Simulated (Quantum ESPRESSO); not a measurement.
# Energy-loss spectra of MgO (Periclase) at finite momentum

What would EELS show for MgO (Periclase) at finite q? The cell comes from an older database entry, whose edges can differ from later determinations, mostly by under a per cent.

Calculated with Quantum ESPRESSO 7.5; DFT, PBE, plane waves with norm-conserving potentials (PseudoDojo 0.4.1), scalar-relativistic, Liouville-Lanczos linear response at finite momentum transfer.

Most raw output is cut from this account.

The database entry behind the starting cell differs from later determinations by our own check (about 0.1 % long), so it need not match the best structure at ambient conditions.

**1. The structure**

Symmetry: Fm-3m, No. 225, cubic system. Conventional cell: a = 4.217 Å, b = 4.217 Å, c = 4.217 Å, α = 90.00°, β = 90.00°, γ = 90.00°. Mg has 6 O at 2.11 Å nearest. Nearest to O lie 6 Mg at 2.11 Å. Farther neighbours and most contacts between anions are not listed.

**2. Ground state**

First the ground state: is it a metal or has it a gap?

This step: DFT, PBE, plane waves with norm-conserving potentials (PseudoDojo 0.4.1), scalar-relativistic, ground state (Quantum ESPRESSO 7.5).

File scf.in:

```
&control
  calculation = 'scf'
  prefix = 'x'
  outdir = './tmp'
  pseudo_dir = './'
  verbosity = 'high'
/
&system
  ibrav = 0
  nat = 2
  ntyp = 2
  ecutwfc = 90
  occupations = 'smearing'
  smearing = 'fd'
  degauss = 0.003675
  nbnd = 12
/
&electrons
  conv_thr = 1e-09
  electron_maxstep = 100
/
ATOMIC_SPECIES
  Mg 1.0 Mg.upf
  O 1.0 O.upf
CELL_PARAMETERS angstrom
  0.000000000000 2.108500000000 2.108500000000
  2.108500000000 0.000000000000 2.108500000000
  2.108500000000 2.108500000000 0.000000000000
ATOMIC_POSITIONS crystal
  Mg 0.000000000000 0.000000000000 0.000000000000
  O 0.500000000000 0.500000000000 0.500000000000
K_POINTS automatic
  12 12 12 0 0 0
```

Run with:

```sh
> mpirun -n 4 pw.x -nk 4 -in scf.in
```

Run time: 11 s. Hardware: 4 MPI ranks of Arm Neoverse N1, shared host; peak memory 0.06 GiB.

This step gave:

- total energy: -152.1 Ry
- gap on the k-mesh: 4.733 eV
- direct gap on the mesh: 4.733 eV

There is a gap, 4.73 eV on this mesh (points off the mesh can give less).

**3. Ground state with the final occupations**

The ground state once more, with the occupations that the first run showed to fit.

scf.in, as its differences from that of step 2:

```diff
@@ -12,6 +12,3 @@
   ecutwfc = 90
-  occupations = 'smearing'
-  smearing = 'fd'
-  degauss = 0.003675
-  nbnd = 12
+  occupations = 'fixed'
 /
```

Run with:

```sh
> mpirun -n 4 pw.x -nk 4 -in scf.in
```

The job ended after 8.6 s (4 MPI ranks; peak memory 0.06 GiB; 34 s of CPU time).

**4. Loss function, TDDFT**

The inverse dielectric function at finite momentum is what electrons and inelastic X-rays measure.

This step: DFT, PBE, plane waves with norm-conserving potentials (PseudoDojo 0.4.1), scalar-relativistic, Liouville-Lanczos linear response at finite momentum transfer (Quantum ESPRESSO 7.5).

File eels.in:

```
&lr_input
  prefix = 'x'
  outdir = './tmp'
  restart = .false.
/
&lr_control
  calculator = 'lanczos'
  itermax = 400
  q1 = 0.07119
  q2 = 0.0
  q3 = 0.0
  approximation = 'TDDFT'
  pseudo_hermitian = .true.
/
```

File spectrum.in:

```
&lr_input
  prefix = 'x'
  outdir = './tmp'
  eels = .true.
  itermax0 = 400
  itermax = 20000
  extrapolation = 'osc'
  epsil = 0.03675
  units = 1
  start = 0.0
  end = 40
  increment = 0.08
/
```

Run with:

```sh
> mpirun -n 4 turbo_eels.x -nk 4 -in eels.in
> turbo_spectrum.x -in spectrum.in
```

Elapsed: 12 min, on 4 MPI ranks; peak memory 0.24 GiB.

Numbers from this step:

| Item | Value |
| --- | --- |
| f-sum rule violated by | 75.51 % |
| centre of weight of the strongest loss peak in the window | 22.76 eV |

|q| = 0.15 Å⁻¹. The momentum lies along (1.00, 0.00, 0.00). Loss function −Im 1/ε(q,E), q = 0.15 Å⁻¹ against energy loss; read off at these points:

energy loss (eV), loss function −Im 1/ε(q,E), q = 0.15 Å⁻¹ and a bar from the least value:
```
      0.0       0.00 
      1.0       0.00 
      2.0       0.00 
      3.0       0.01 
      4.0       0.01 
      5.0       0.01 
      6.0       0.02 
      7.0       0.06 #
      8.0       0.10 ##
      9.0       0.13 ##
     10.0       0.17 ###
     11.0       0.21 ####
     12.0       0.27 #####
     13.0       0.33 ######
     14.0       0.38 #######
     15.0       0.44 ########
     16.0       0.48 ########
     17.0       0.52 #########
     18.0       0.59 ##########
     19.0       0.71 ############
     20.0       0.90 ################
     21.0       1.22 #####################
     22.0       1.60 ############################
     22.8       1.74 ##############################
     23.0       1.73 ##############################
     24.0       1.44 #########################
     25.0       1.05 ##################
     26.0       0.78 ##############
     27.0       0.63 ###########
     28.0       0.54 #########
     29.0       0.50 #########
     30.0       0.48 ########
     31.0       0.48 ########
     32.0       0.48 ########
     33.0       0.47 ########
     34.0       0.44 ########
     35.0       0.40 #######
     36.0       0.36 ######
     37.0       0.32 ######
     38.0       0.29 #####
     39.0       0.26 ####
     40.0       0.24 ####
```

The loss function −Im 1/ε(q,E), q = 0.15 Å⁻¹ has its highest peak at 22.8 eV.

**5. Loss at larger momentum**

At finite momentum transfer the loss function −Im 1/ε shows plasmons and single-particle transitions.

eels.in, as its differences from that of step 4:

```diff
@@ -8,3 +8,3 @@
   itermax = 400
-  q1 = 0.07119
+  q1 = 0.14237
   q2 = 0.0
```

spectrum.in is that of step 4.

Elapsed: 12 min, on 4 MPI ranks; peak memory 0.24 GiB; 49 min of CPU time.

Read-outs, printed or worked out from the files:

```
f-sum rule violated by                                    : 75.69 %
centre of weight of the strongest loss peak in the window : 22.74 eV
```

|q| = 0.30 Å⁻¹. The momentum lies along (1.00, 0.00, 0.00). Table of loss function −Im 1/ε(q,E), q = 0.30 Å⁻¹ by energy loss; read off at these points:

energy loss (eV), loss function −Im 1/ε(q,E), q = 0.30 Å⁻¹ and a bar from the least value:
```
      0.0       0.00 
      1.0       0.00 
      2.0       0.00 
      3.0       0.01 
      4.0       0.01 
      5.0       0.01 
      6.0       0.02 
      7.0       0.05 #
      8.0       0.10 ##
      9.0       0.13 ##
     10.0       0.17 ###
     11.0       0.21 ####
     12.0       0.26 #####
     13.0       0.32 ######
     14.0       0.39 #######
     15.0       0.44 ########
     16.0       0.49 #########
     17.0       0.54 ##########
     18.0       0.61 ###########
     19.0       0.72 #############
     20.0       0.91 #################
     21.0       1.19 ######################
     22.0       1.51 ############################
     22.8       1.62 ##############################
     23.0       1.61 ##############################
     24.0       1.37 #########################
     25.0       1.03 ###################
     26.0       0.78 ##############
     27.0       0.63 ############
     28.0       0.54 ##########
     29.0       0.50 #########
     30.0       0.48 #########
     31.0       0.48 #########
     32.0       0.48 #########
     33.0       0.47 #########
     34.0       0.45 ########
     35.0       0.41 ########
     36.0       0.37 #######
     37.0       0.33 ######
     38.0       0.30 #####
     39.0       0.27 #####
     40.0       0.24 #####
```

The centre of weight of the strongest loss peak hardly moves (22.76 to 22.74 eV), at about the same cost.

**6. Loss at larger momentum**

eels.in, as its differences from that of step 5:

```diff
@@ -8,3 +8,3 @@
   itermax = 400
-  q1 = 0.14237
+  q1 = 0.21356
   q2 = 0.0
```

spectrum.in is that of step 5.

Elapsed: 12 min, on 4 MPI ranks; peak memory 0.24 GiB.

Numbers from this step:

* f-sum rule violated by: 75.99 %
* centre of weight of the strongest loss peak in the window: 22.69 eV

|q| = 0.45 Å⁻¹. The momentum lies along (1.00, 0.00, 0.00). Loss function −Im 1/ε(q,E), q = 0.45 Å⁻¹ against energy loss; read off at these points:

energy loss (eV), loss function −Im 1/ε(q,E), q = 0.45 Å⁻¹ and a bar from the least value:
```
      0.0       0.00 
      1.0       0.00 
      2.0       0.00 
      3.0       0.01 
      4.0       0.01 
      5.0       0.01 
      6.0       0.02 
      7.0       0.04 #
      8.0       0.09 ##
      9.0       0.12 ###
     10.0       0.16 ###
     11.0       0.20 ####
     12.0       0.25 #####
     13.0       0.32 #######
     14.0       0.39 ########
     15.0       0.46 #########
     16.0       0.52 ###########
     17.0       0.57 ############
     18.0       0.64 #############
     19.0       0.74 ###############
     20.0       0.90 ##################
     21.0       1.13 #######################
     22.0       1.38 ############################
     22.8       1.46 ##############################
     23.0       1.45 ##############################
     24.0       1.26 ##########################
     25.0       0.99 ####################
     26.0       0.77 ################
     27.0       0.63 #############
     28.0       0.55 ###########
     29.0       0.51 ##########
     30.0       0.49 ##########
     31.0       0.49 ##########
     32.0       0.49 ##########
     33.0       0.49 ##########
     34.0       0.46 #########
     35.0       0.43 #########
     36.0       0.38 ########
     37.0       0.34 #######
     38.0       0.31 ######
     39.0       0.28 ######
     40.0       0.25 #####
```

The centre of weight of the strongest loss peak goes from 22.8 to 22.7 eV, at about the same cost.

**7. Loss at larger momentum**

eels.in, as its differences from that of step 6:

```diff
@@ -8,3 +8,3 @@
   itermax = 400
-  q1 = 0.21356
+  q1 = 0.28475
   q2 = 0.0
```

spectrum.in is that of step 6.

It took 12 min on 4 MPI ranks; peak memory 0.23 GiB; 49 min of CPU time.

This step gave:

```
f-sum rule violated by                                    : 76.43 %
centre of weight of the strongest loss peak in the window : 22.58 eV
```

|q| = 0.60 Å⁻¹. The momentum lies along (1.00, 0.00, 0.00). The loss function −Im 1/ε(q,E), q = 0.60 Å⁻¹ by energy loss; read off at these points:

```
energy loss (eV)  loss function −Im 1/ε(q,E), q = 0.60 Å⁻¹
             0.0                                         0
             2.0                                   0.00335
             4.0                                   0.00776
             6.0                                    0.0168
             8.0                                    0.0796
            10.0                                     0.151
            12.0                                     0.244
            14.0                                     0.392
            16.0                                     0.543
            18.0                                     0.657
            20.0                                     0.870
            22.0                                      1.24
            22.8                                      1.29
            24.0                                      1.15
            26.0                                     0.738
            28.0                                     0.547
            30.0                                     0.504
            32.0                                     0.510
            34.0                                     0.478
            36.0                                     0.399
            38.0                                     0.323
            40.0                                     0.265
```

The centre of weight of the strongest loss peak goes from 22.8 to 22.6 eV, at about the same cost.

**8. Loss at larger momentum**

eels.in, as its differences from that of step 7:

```diff
@@ -8,3 +8,3 @@
   itermax = 400
-  q1 = 0.28475
+  q1 = 0.35593
   q2 = 0.0
```

spectrum.in is that of step 7.

It took 12 min on 4 MPI ranks; peak memory 0.23 GiB; 48 min of CPU time.

Read-outs, printed or worked out from the files:

* f-sum rule violated by: 77 %
* centre of weight of the strongest loss peak in the window: 22.28 eV

|q| = 0.75 Å⁻¹. The momentum lies along (1.00, 0.00, 0.00). Loss function −Im 1/ε(q,E), q = 0.75 Å⁻¹ against energy loss; read off at these points:

```
energy loss (eV)  loss function −Im 1/ε(q,E), q = 0.75 Å⁻¹
             0.0                                         0
             2.0                                   0.00315
             4.0                                   0.00719
             6.0                                    0.0147
             8.0                                    0.0611
            10.0                                     0.143
            12.0                                     0.234
            14.0                                     0.391
            16.0                                     0.565
            18.0                                     0.673
            20.0                                     0.827
            22.0                                      1.08
            22.8                                      1.12
            24.0                                      1.02
            26.0                                     0.705
            28.0                                     0.542
            30.0                                     0.510
            32.0                                     0.526
            34.0                                     0.499
            36.0                                     0.417
            38.0                                     0.337
            40.0                                     0.276
```

The centre of weight of the strongest loss peak goes from 22.8 to 22.3 eV, at about the same cost.

**9. Outcome**

```json
{"centre of weight of the strongest loss peak in the window (loss function, TDDFT, q = 0.15 per Å)": "22.8 eV", "centre of weight of the strongest loss peak in the window (loss at larger momentum, q = 0.30 per Å)": "22.7 eV", "centre of weight of the strongest loss peak in the window (loss at larger momentum, q = 0.45 per Å)": "22.7 eV", "centre of weight of the strongest loss peak in the window (loss at larger momentum, q = 0.60 per Å)": "22.6 eV", "centre of weight of the strongest loss peak in the window (loss at larger momentum, q = 0.75 per Å)": "22.3 eV"}
```

In words: The centre of weight of the loss peak moves most in “loss at larger momentum” (-2 %). It changes by under 1 % in “loss at larger momentum”, “loss at larger momentum” and “loss at larger momentum”. At q = 0.15 Å⁻¹ the loss function has distinct maxima near 22.8 eV. Heights and fine structure depend on the k-mesh and the broadening typed, and on the length of the Lanczos chain. The window ends at 40 eV, and stronger loss can lie above it. Excitons are missing, and the PBE gap shifts the onset of loss.

[Machine, clock, banner and «Message from routine» lines are left out of the logs.]

[Logs are printed without paths, hosts, clocks, repeated set-up lines and the standing remarks that a program may print on its own settings, such as how far it seeks lower states.]

[Hosts, paths, dates, database ids (printed as entryN), source tags and the programs' standing remarks are cut or masked in the printed files.]
